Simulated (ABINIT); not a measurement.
## InP (F-43m): making up for missing bands

Aim: few bands, with and without a completion of the sum over empty states, for InP (F-43m).

Calculated with ABINIT 10.8.3; PBE and many-body steps on it, plane waves.

The database entry behind the starting cell differs from later determinations by our own check (0.1 to 0.3 % short, probably kX units), so it need not match the best structure at ambient conditions.

### Step 1. Set-up

Symmetry: F-43m, No. 216, cubic system. The conventional cell has a = 5.861 Å, b = 5.861 Å, c = 5.861 Å, α = 90.00°, β = 90.00°, γ = 90.00°. Nearest to In lie 4 P at 2.54 Å. Nearest to P lie 4 In at 2.54 Å. Farther neighbours are not listed.

The cell and positions come from the Crystallography Open Database and are kept as given unless a step says otherwise.

### Step 2. Empty states on the mesh, 4×4×4 mesh, 171 bands

This step: ABINIT 10.8.3; DFT, PBE, plane waves, norm-conserving pseudopotentials.

The sums over transitions need many empty states on a uniform mesh; this step solves for them.

run.abi reads:

```
acell 3*1.0 Angstrom
rprim 
  -0.000000000000 2.930500000000 2.930500000000
  2.930500000000 -0.000000000000 2.930500000000
  2.930500000000 2.930500000000 -0.000000000000
ntypat 2
znucl 49 15
natom 2
typat 1 2
xred 
  0.000000000000 0.000000000000 0.000000000000
  0.250000000000 0.250000000000 0.250000000000
pp_dirpath "pseudos"
pseudos "In.upf, P.upf"
ecut 33
ngkpt 4 4 4
nshiftk 1
shiftk 0 0 0
kptopt 1
chksymbreak 0
irdden 1
istwfk *1
nband 171
prtvol 0
optdriver 6
gwr_task "HDIAGO"
paral_kgb 0
occopt 1
indata_prefix "in"
outdata_prefix "out"
tmpdata_prefix "tmp"
```

On the command line:

```
$ OMP_NUM_THREADS=1 mpirun -n 8 abinit run.abi > log
```

The program printed:

```text
.Version 10.8.3 of ABINIT. v10.8.2 released Aug 2026.

 Symmetries : space group F-4 3 m (#216); Bravais cF (face-center cubic)
[... echo of the input left out ...]
== DATASET  1 ==================================================================
-   mpi_nproc: 8, omp_nthreads: 1 (-1 if OMP is not activated)

--- !DatasetInfo
iteration_state: {dtset: 1, }
dimensions: {natom: 2, nkpt: 8, mband: 171, nsppol: 1, nspinor: 1, nspden: 1, mpw: 3119, }
cutoff_energies: {ecut:  33.0, pawecutdg:  -1.0, }
[...]
Direct band gap semiconductor
 Fundamental gap:     0.709 (eV)
   VBM:     4.964 (eV) at k: [ 0.0000E+00,  0.0000E+00,  0.0000E+00]
   CBM:     5.673 (eV) at k: [ 0.0000E+00,  0.0000E+00,  0.0000E+00]
 Direct gap:         0.709 (eV) at k: [ 0.0000E+00,  0.0000E+00,  0.0000E+00]

== END DATASET(S) ==============================================================
================================================================================

 -outvars: echo values of variables after computation  --------
           etotal      0.0000000000E+00
            nband         171
             nkpt           8
          spgroup         216
 [... the other variables as echoed above ...]

 Calculation completed.
```

Run time: 30 s. Hardware: 8 MPI ranks of Arm Neoverse V1, shared host; peak memory 4.5 GiB.

Numbers from this step:

- gap: 0.7091 eV
- k of the valence top: 0, 0, 0
- k of the conduction bottom: 0, 0, 0
- least direct gap: 0.7091 eV
- k points computed: 8
- lowest point of the top converged band, above the valence top: 108.5639 eV

On this mesh the gap is 0.709 eV.

The density comes from a self-consistent run that is not shown.

### Step 3. Screening, 4×4×4 mesh, 163 bands, screening to 190.5 eV

The RPA dielectric matrix is built and inverted for each q.

This step: RPA screening on PBE, plane waves, norm-conserving pseudopotentials.

Edit run.abi of step 2 so:

```diff
@@ -20,10 +20,11 @@
 chksymbreak 0
-irdden 1
 istwfk *1
-nband 171
-prtvol 0
-optdriver 6
-gwr_task "HDIAGO"
-paral_kgb 0
 occopt 1
+irdwfk 1
+optdriver 3
+nband 163
+ecuteps 7
+inclvkb 2
+awtr 1
+symchi 1
 indata_prefix "in"
```

The program printed:

```text
.Version 10.8.3 of ABINIT. v10.8.2 released Aug 2026.

 Symmetries : space group F-4 3 m (#216); Bravais cF (face-center cubic)
[... echo of the input left out ...]
== DATASET  1 ==================================================================
-   mpi_nproc: 8, omp_nthreads: 1 (-1 if OMP is not activated)

--- !DatasetInfo
iteration_state: {dtset: 1, }
dimensions: {natom: 2, nkpt: 8, mband: 163, nsppol: 1, nspinor: 1, nspden: 1, mpw: 3119, }
cutoff_energies: {ecut:  33.0, pawecutdg:  -1.0, }
electrons: {nelect:   2.60000000E+01, charge:   0.00000000E+00, occopt:   1.00000000E+00, tsmear:   1.00000000E-02, }

 SCREENING: Calculation of the susceptibility and dielectric matrices

 Based on a program developped by R.W. Godby, V. Olevano, G. Onida, and L. Reining.
 Incorporated in ABINIT by V. Olevano, G.-M. Rignanese, and M. Torrent.
.Using double precision arithmetic ; gwpc =  8

[... cell and pseudopotentials left out ...]
--------------------------------------------------------------------------------

 ==== K-mesh for the wavefunctions ====
 Number of points in the irreducible wedge :     8
[... list of points left out ...]
 Together with 24 symmetry operations and time-reversal symmetry
 yields    64 points in the full Brillouin Zone.

 ==== Q-mesh for the screening function ====
 Number of points in the irreducible wedge :     8
[... list of points left out ...]
 Together with 24 symmetry operations and time-reversal symmetry
 yields    64 points in the full Brillouin Zone.

 setmesh: FFT mesh size selected  =    30x   30x   30
          total number of points  =        27000

 vcoul_init : cutoff-mode = AUXILIARY_FUNCTION
 q-points for optical limit:   1
     1)      0.000010    0.000020    0.000030

- screening: taking advantage of time-reversal symmetry
- Maximum band index for partially occupied states nbvw = 13
- Remaining bands to be divided among processors   nbcw = 150
- Number of bands treated by each node ~18

 Number of electrons calculated from density =   26.0000; Expected =   26.0000
 average of density, n =  0.076546
 r_s =    1.4610
 omega_plasma =   26.6880 [eV]

 calculating chi0 at frequencies [eV] :
  1    0.000000E+00    0.000000E+00
  2    0.000000E+00    2.668802E+01

--------------------------------------------------------------------------------
  q-point number  1        q = ( 0.000000, 0.000000, 0.000000) [r.l.u.]
--------------------------------------------------------------------------------
[... chi0 elements left out ...]
 For q-point:  0.000010 0.000020 0.000030
  dielectric constant =  44.4645
  dielectric constant without local fields =  46.9378

  Average fulfillment of the sum rule on Im[epsilon] for q-point    1 :     74.08  [%]
[... wings left out ...]
  q-point number  2        q = ( 0.250000, 0.000000, 0.000000) [r.l.u.]
--------------------------------------------------------------------------------
[... chi0 elements left out ...]
  Average fulfillment of the sum rule on Im[epsilon] for q-point    2 :     84.15  [%]

 [... 6 further q-points ...]
```

It took 48 s on 8 MPI ranks; peak memory 1.6 GiB.

Numbers from this step:

```yaml
eps_infinity_with_local_fields_on_this_mesh_along_the_program_s_q_direction: 44.46
the_same_without_local_fields: 46.94
plasma_frequency: 26.69 eV
plane_waves_in_the_screening_matrix: 307
```

Local fields lower ε∞ by 5 %. On a Γ-centred mesh this coarse the value itself is usually too large, while a short band sum pulls it down.

### Step 4. 163 bands

The self-energy is evaluated for the states that the input lists, and the levels follow from it, in one-shot runs by the linearised quasiparticle equation.

This step: G0W0 on PBE, plane waves, norm-conserving pseudopotentials.

Edit run.abi of step 3 so:

```diff
@@ -23,8 +23,15 @@
 irdwfk 1
-optdriver 3
+optdriver 4
 nband 163
+gwcalctyp 0
+ecutsigx 33
+symsigma 1
+nkptgw 1
+kptgw 
+  0.0000000000 0.0000000000 0.0000000000
+bdgw 
+  11 17
 ecuteps 7
-inclvkb 2
-awtr 1
-symchi 1
+irdscr 1
+ppmodel 1
 indata_prefix "in"
```

The program printed:

```text
.Version 10.8.3 of ABINIT. v10.8.2 released Aug 2026.

 Symmetries : space group F-4 3 m (#216); Bravais cF (face-center cubic)
[... echo of the input left out ...]
== DATASET  1 ==================================================================
-   mpi_nproc: 8, omp_nthreads: 1 (-1 if OMP is not activated)

--- !DatasetInfo
iteration_state: {dtset: 1, }
dimensions: {natom: 2, nkpt: 8, mband: 163, nsppol: 1, nspinor: 1, nspden: 1, mpw: 3119, }
cutoff_energies: {ecut:  33.0, pawecutdg:  -1.0, }
electrons: {nelect:   2.60000000E+01, charge:   0.00000000E+00, occopt:   1.00000000E+00, tsmear:   1.00000000E-02, }

 SIGMA: Calculation of the GW corrections

 Based on a program developped by R.W. Godby, V. Olevano, G. Onida, and L. Reining.
 Incorporated in ABINIT by V. Olevano, G.-M. Rignanese, and M. Torrent.
.Using double precision arithmetic ; gwpc =  8

[... cell and pseudopotentials left out ...]
--------------------------------------------------------------------------------

 ==== K-mesh for the wavefunctions ====
 Number of points in the irreducible wedge :     8
[... list of points left out ...]
 Together with 24 symmetry operations and time-reversal symmetry
 yields    64 points in the full Brillouin Zone.

 ==== Q-mesh for screening function ====
 Number of points in the irreducible wedge :     8
[... list of points left out ...]
 Together with 24 symmetry operations and time-reversal symmetry
 yields    64 points in the full Brillouin Zone.

 vcoul_init : cutoff-mode = AUXILIARY_FUNCTION
 q-points for optical limit:   1
     1)      0.000010    0.000020    0.000030
 setmesh: FFT mesh size selected  =    45x   45x   45
          total number of points  =        91125

 Number of electrons calculated from density =   26.0000; Expected =   26.0000
 average of density, n =  0.076546
 r_s =    1.4610
 omega_plasma =   26.6880 [eV]

 === KS Band Gaps ===
  >>>> For spin  1
   Minimum direct gap =   0.7091 [eV], located at k-point      :   0.0000  0.0000  0.0000
   Fundamental gap    =   0.7091 [eV], Top of valence bands at :   0.0000  0.0000  0.0000
                                       Bottom of conduction at :   0.0000  0.0000  0.0000
 SIGMA fundamental parameters:
 PLASMON POLE MODEL  1
 number of plane-waves for SigmaX                 3119
 number of plane-waves for SigmaC and W            307
 number of plane-waves for wavefunctions          3119
 number of bands                                   163
 number of independent spin polarizations            1
 number of spinorial components                      1
 number of k-points in IBZ                           8
 number of q-points in IBZ                           8
 number of symmetry operations                      24
 number of k-points in BZ                           64
 number of q-points in BZ                           64
 number of frequencies for dSigma/dE                 9
 frequency step for dSigma/dE [eV]                0.25
 number of omega for Sigma on real axis              0
 max omega for Sigma on real axis  [eV]           0.00
 zcut for avoiding poles [eV]                     0.10

 EPSILON^-1 parameters (SCR file):
 dimension of the eps^-1 matrix on file            307
 dimension of the eps^-1 matrix used               307
 number of plane-waves for wavefunctions          3119
 number of bands                                   163
 number of q-points in IBZ                           8
 number of frequencies                               2
 number of real frequencies                          1
 number of imag frequencies                          1

 matrix elements of self-energy operator (all in [eV])

 Perturbative Calculation

--- !SelfEnergy_ee
iteration_state: {dtset: 1, }
kpoint     : [   0.000,    0.000,    0.000, ]
spin       : 1
KS_gap     :    0.709
QP_gap     :    1.372
Delta_QP_KS:    0.663
data: !SigmaeeData |
     Band     E0 <VxcDFT>   SigX SigC(E0)      Z dSigC/dE  Sig(E)    E-E0       E
       11   4.964 -12.923 -14.819   1.089   0.776  -0.288 -13.550  -0.627   4.337
       12   4.964 -12.923 -14.819   1.089   0.776  -0.288 -13.550  -0.627   4.337
       13   4.964 -12.923 -14.819   1.089   0.776  -0.288 -13.550  -0.627   4.337
       14   5.673 -11.725  -7.716  -3.964   0.791  -0.265 -11.689   0.036   5.709
       15   9.052 -10.790  -6.317  -4.313   0.795  -0.258 -10.663   0.127   9.179
       16   9.052 -10.790  -6.317  -4.313   0.795  -0.258 -10.663   0.127   9.179
       17   9.052 -10.790  -6.317  -4.313   0.795  -0.258 -10.663   0.127   9.179

== END DATASET(S) ==============================================================
================================================================================

 -outvars: echo values of variables after computation  --------
           etotal      0.0000000000E+00
            nband         163
             nkpt           8
          spgroup         216
 [... the other variables as echoed above ...]

 Calculation completed.
```

Run time: 8.6 s. Hardware: 8 MPI ranks; peak memory 1.4 GiB.

This step gave:

| Item | Value |
| --- | --- |
| G0W0 gap on the points computed | 1.372 eV |
| starting gap on the mesh | 0.7091 eV |
| k of the valence top | 0, 0, 0 |
| k of the conduction bottom | 0, 0, 0 |
| Z at the valence top | 0.776 |
| Z at the conduction bottom | 0.791 |
| least direct G0W0 gap on the computed points | 1.372 eV |

The gap on the mesh goes from 0.71 eV to 1.37 eV, a correction of +0.66 eV.

### Step 5. Screening, 4×4×4 mesh, 26 bands, screening to 190.5 eV

This step: RPA screening on PBE, plane waves, norm-conserving pseudopotentials.

Edit run.abi of step 4 so:

```diff
@@ -23,15 +23,8 @@
 irdwfk 1
-optdriver 4
-nband 163
-gwcalctyp 0
-ecutsigx 33
-symsigma 1
-nkptgw 1
-kptgw 
-  0.0000000000 0.0000000000 0.0000000000
-bdgw 
-  11 17
+optdriver 3
+nband 26
 ecuteps 7
-irdscr 1
-ppmodel 1
+inclvkb 2
+awtr 1
+symchi 1
 indata_prefix "in"
```

The program printed:

```text
.Version 10.8.3 of ABINIT. v10.8.2 released Aug 2026.

 Symmetries : space group F-4 3 m (#216); Bravais cF (face-center cubic)
[... echo of the input left out ...]
== DATASET  1 ==================================================================
-   mpi_nproc: 8, omp_nthreads: 1 (-1 if OMP is not activated)

--- !DatasetInfo
iteration_state: {dtset: 1, }
dimensions: {natom: 2, nkpt: 8, mband: 26, nsppol: 1, nspinor: 1, nspden: 1, mpw: 3119, }
cutoff_energies: {ecut:  33.0, pawecutdg:  -1.0, }
electrons: {nelect:   2.60000000E+01, charge:   0.00000000E+00, occopt:   1.00000000E+00, tsmear:   1.00000000E-02, }

 SCREENING: Calculation of the susceptibility and dielectric matrices

 Based on a program developped by R.W. Godby, V. Olevano, G. Onida, and L. Reining.
 Incorporated in ABINIT by V. Olevano, G.-M. Rignanese, and M. Torrent.
.Using double precision arithmetic ; gwpc =  8

[... cell and pseudopotentials left out ...]
--------------------------------------------------------------------------------

 ==== K-mesh for the wavefunctions ====
 Number of points in the irreducible wedge :     8
[... list of points left out ...]
 Together with 24 symmetry operations and time-reversal symmetry
 yields    64 points in the full Brillouin Zone.

 ==== Q-mesh for the screening function ====
 Number of points in the irreducible wedge :     8
[... list of points left out ...]
 Together with 24 symmetry operations and time-reversal symmetry
 yields    64 points in the full Brillouin Zone.

 setmesh: FFT mesh size selected  =    30x   30x   30
          total number of points  =        27000

 vcoul_init : cutoff-mode = AUXILIARY_FUNCTION
 q-points for optical limit:   1
     1)      0.000010    0.000020    0.000030

- screening: taking advantage of time-reversal symmetry
- Maximum band index for partially occupied states nbvw = 13
- Remaining bands to be divided among processors   nbcw = 13
- Number of bands treated by each node ~1

 Number of electrons calculated from density =   26.0000; Expected =   26.0000
 average of density, n =  0.076546
 r_s =    1.4610
 omega_plasma =   26.6880 [eV]

 calculating chi0 at frequencies [eV] :
  1    0.000000E+00    0.000000E+00
  2    0.000000E+00    2.668802E+01

--------------------------------------------------------------------------------
  q-point number  1        q = ( 0.000000, 0.000000, 0.000000) [r.l.u.]
--------------------------------------------------------------------------------
[... chi0 elements left out ...]
 For q-point:  0.000010 0.000020 0.000030
  dielectric constant =  43.8960
  dielectric constant without local fields =  46.8228

  Average fulfillment of the sum rule on Im[epsilon] for q-point    1 :     15.83  [%]
[... wings left out ...]
  q-point number  2        q = ( 0.250000, 0.000000, 0.000000) [r.l.u.]
--------------------------------------------------------------------------------
[... chi0 elements left out ...]
  Average fulfillment of the sum rule on Im[epsilon] for q-point    2 :     31.10  [%]

 [... 6 further q-points ...]
```

Elapsed: 9.3 s, on 8 MPI ranks; peak memory 1.1 GiB.

Numbers from this step:

```yaml
eps_infinity_with_local_fields_on_this_mesh_along_the_program_s_q_direction: 43.90
the_same_without_local_fields: 46.82
plasma_frequency: 26.69 eV
plane_waves_in_the_screening_matrix: 307
```

### Step 6. 26 bands

This step: G0W0 on PBE, plane waves, norm-conserving pseudopotentials.

Edit run.abi of step 5 so:

```diff
@@ -23,8 +23,15 @@
 irdwfk 1
-optdriver 3
+optdriver 4
 nband 26
+gwcalctyp 0
+ecutsigx 33
+symsigma 1
+nkptgw 1
+kptgw 
+  0.0000000000 0.0000000000 0.0000000000
+bdgw 
+  11 17
 ecuteps 7
-inclvkb 2
-awtr 1
-symchi 1
+irdscr 1
+ppmodel 1
 indata_prefix "in"
```

The program printed:

```text
.Version 10.8.3 of ABINIT. v10.8.2 released Aug 2026.

 Symmetries : space group F-4 3 m (#216); Bravais cF (face-center cubic)
[... echo of the input left out ...]
== DATASET  1 ==================================================================
-   mpi_nproc: 8, omp_nthreads: 1 (-1 if OMP is not activated)

--- !DatasetInfo
iteration_state: {dtset: 1, }
dimensions: {natom: 2, nkpt: 8, mband: 26, nsppol: 1, nspinor: 1, nspden: 1, mpw: 3119, }
cutoff_energies: {ecut:  33.0, pawecutdg:  -1.0, }
electrons: {nelect:   2.60000000E+01, charge:   0.00000000E+00, occopt:   1.00000000E+00, tsmear:   1.00000000E-02, }

 SIGMA: Calculation of the GW corrections

 Based on a program developped by R.W. Godby, V. Olevano, G. Onida, and L. Reining.
 Incorporated in ABINIT by V. Olevano, G.-M. Rignanese, and M. Torrent.
.Using double precision arithmetic ; gwpc =  8

[... cell and pseudopotentials left out ...]
--------------------------------------------------------------------------------

 ==== K-mesh for the wavefunctions ====
 Number of points in the irreducible wedge :     8
[... list of points left out ...]
 Together with 24 symmetry operations and time-reversal symmetry
 yields    64 points in the full Brillouin Zone.

 ==== Q-mesh for screening function ====
 Number of points in the irreducible wedge :     8
[... list of points left out ...]
 Together with 24 symmetry operations and time-reversal symmetry
 yields    64 points in the full Brillouin Zone.

 vcoul_init : cutoff-mode = AUXILIARY_FUNCTION
 q-points for optical limit:   1
     1)      0.000010    0.000020    0.000030
 setmesh: FFT mesh size selected  =    45x   45x   45
          total number of points  =        91125

 Number of electrons calculated from density =   26.0000; Expected =   26.0000
[...]
number of q-points in BZ                           64
 number of frequencies for dSigma/dE                 9
 frequency step for dSigma/dE [eV]                0.25
 number of omega for Sigma on real axis              0
 max omega for Sigma on real axis  [eV]           0.00
 zcut for avoiding poles [eV]                     0.10

 EPSILON^-1 parameters (SCR file):
 dimension of the eps^-1 matrix on file            307
 dimension of the eps^-1 matrix used               307
 number of plane-waves for wavefunctions          3119
 number of bands                                    26
 number of q-points in IBZ                           8
 number of frequencies                               2
 number of real frequencies                          1
 number of imag frequencies                          1

 matrix elements of self-energy operator (all in [eV])

 Perturbative Calculation

--- !SelfEnergy_ee
iteration_state: {dtset: 1, }
kpoint     : [   0.000,    0.000,    0.000, ]
spin       : 1
KS_gap     :    0.709
QP_gap     :    1.451
Delta_QP_KS:    0.742
data: !SigmaeeData |
     Band     E0 <VxcDFT>   SigX SigC(E0)      Z dSigC/dE  Sig(E)    E-E0       E
       11   4.964 -12.923 -14.819   2.228   0.774  -0.291 -12.666   0.257   5.221
       12   4.964 -12.923 -14.819   2.228   0.774  -0.291 -12.666   0.257   5.221
       13   4.964 -12.923 -14.819   2.228   0.774  -0.291 -12.666   0.257   5.221
       14   5.673 -11.725  -7.716  -2.750   0.793  -0.260 -10.726   0.999   6.672
       15   9.052 -10.790  -6.317  -3.041   0.799  -0.252  -9.646   1.144  10.196
       16   9.052 -10.790  -6.317  -3.041   0.799  -0.252  -9.646   1.144  10.196
       17   9.052 -10.790  -6.317  -3.041   0.799  -0.252  -9.646   1.144  10.196

== END DATASET(S) ==============================================================
================================================================================

 -outvars: echo values of variables after computation  --------
           etotal      0.0000000000E+00
            nband          26
             nkpt           8
          spgroup         216
 [... the other variables as echoed above ...]

 Calculation completed.
```

Elapsed: 6.2 s, on 8 MPI ranks; peak memory 0.5 GiB; 37 s of CPU time.

Numbers from this step:

- G0W0 gap on the points computed: 1.451 eV
- starting gap on the mesh: 0.7091 eV
- k of the valence top: 0, 0, 0
- k of the conduction bottom: 0, 0, 0
- Z at the valence top: 0.774
- Z at the conduction bottom: 0.793
- least direct G0W0 gap on the computed points: 1.451 eV

Against G0W0 in ABINIT (4×4×4 mesh, 163 bands, screening to 190.5 eV, Godby-Needs plasmon pole), the gap moves by +0.079 eV.

(Continued in part 2 of 2.)

[Paths, hosts, dates, memory and timing lines, banners, echoed tables and standing remarks are left out of the program output.]

[Logs are printed without paths, hosts, clocks, repeated set-up lines and the standing remarks that a program may print on its own settings, such as how far it seeks lower states.]

[Runs of the session that timed out or met a known fault of the program may be left out.]

[Hosts, paths, dates, database ids (printed as entryN), source tags and the programs' standing remarks are cut or masked in the printed files.]

[G0W0 gaps are taken among the corrected bands and points alone; a level outside them can change the order at an edge.]

[Where the unnamed code stands beside ABINIT at settings called matched, ABINIT's density can come from a denser mesh and the files from another edition; pairs whose starting gaps differed by over 0.03 eV were left out, so agreement reads better than it is.]
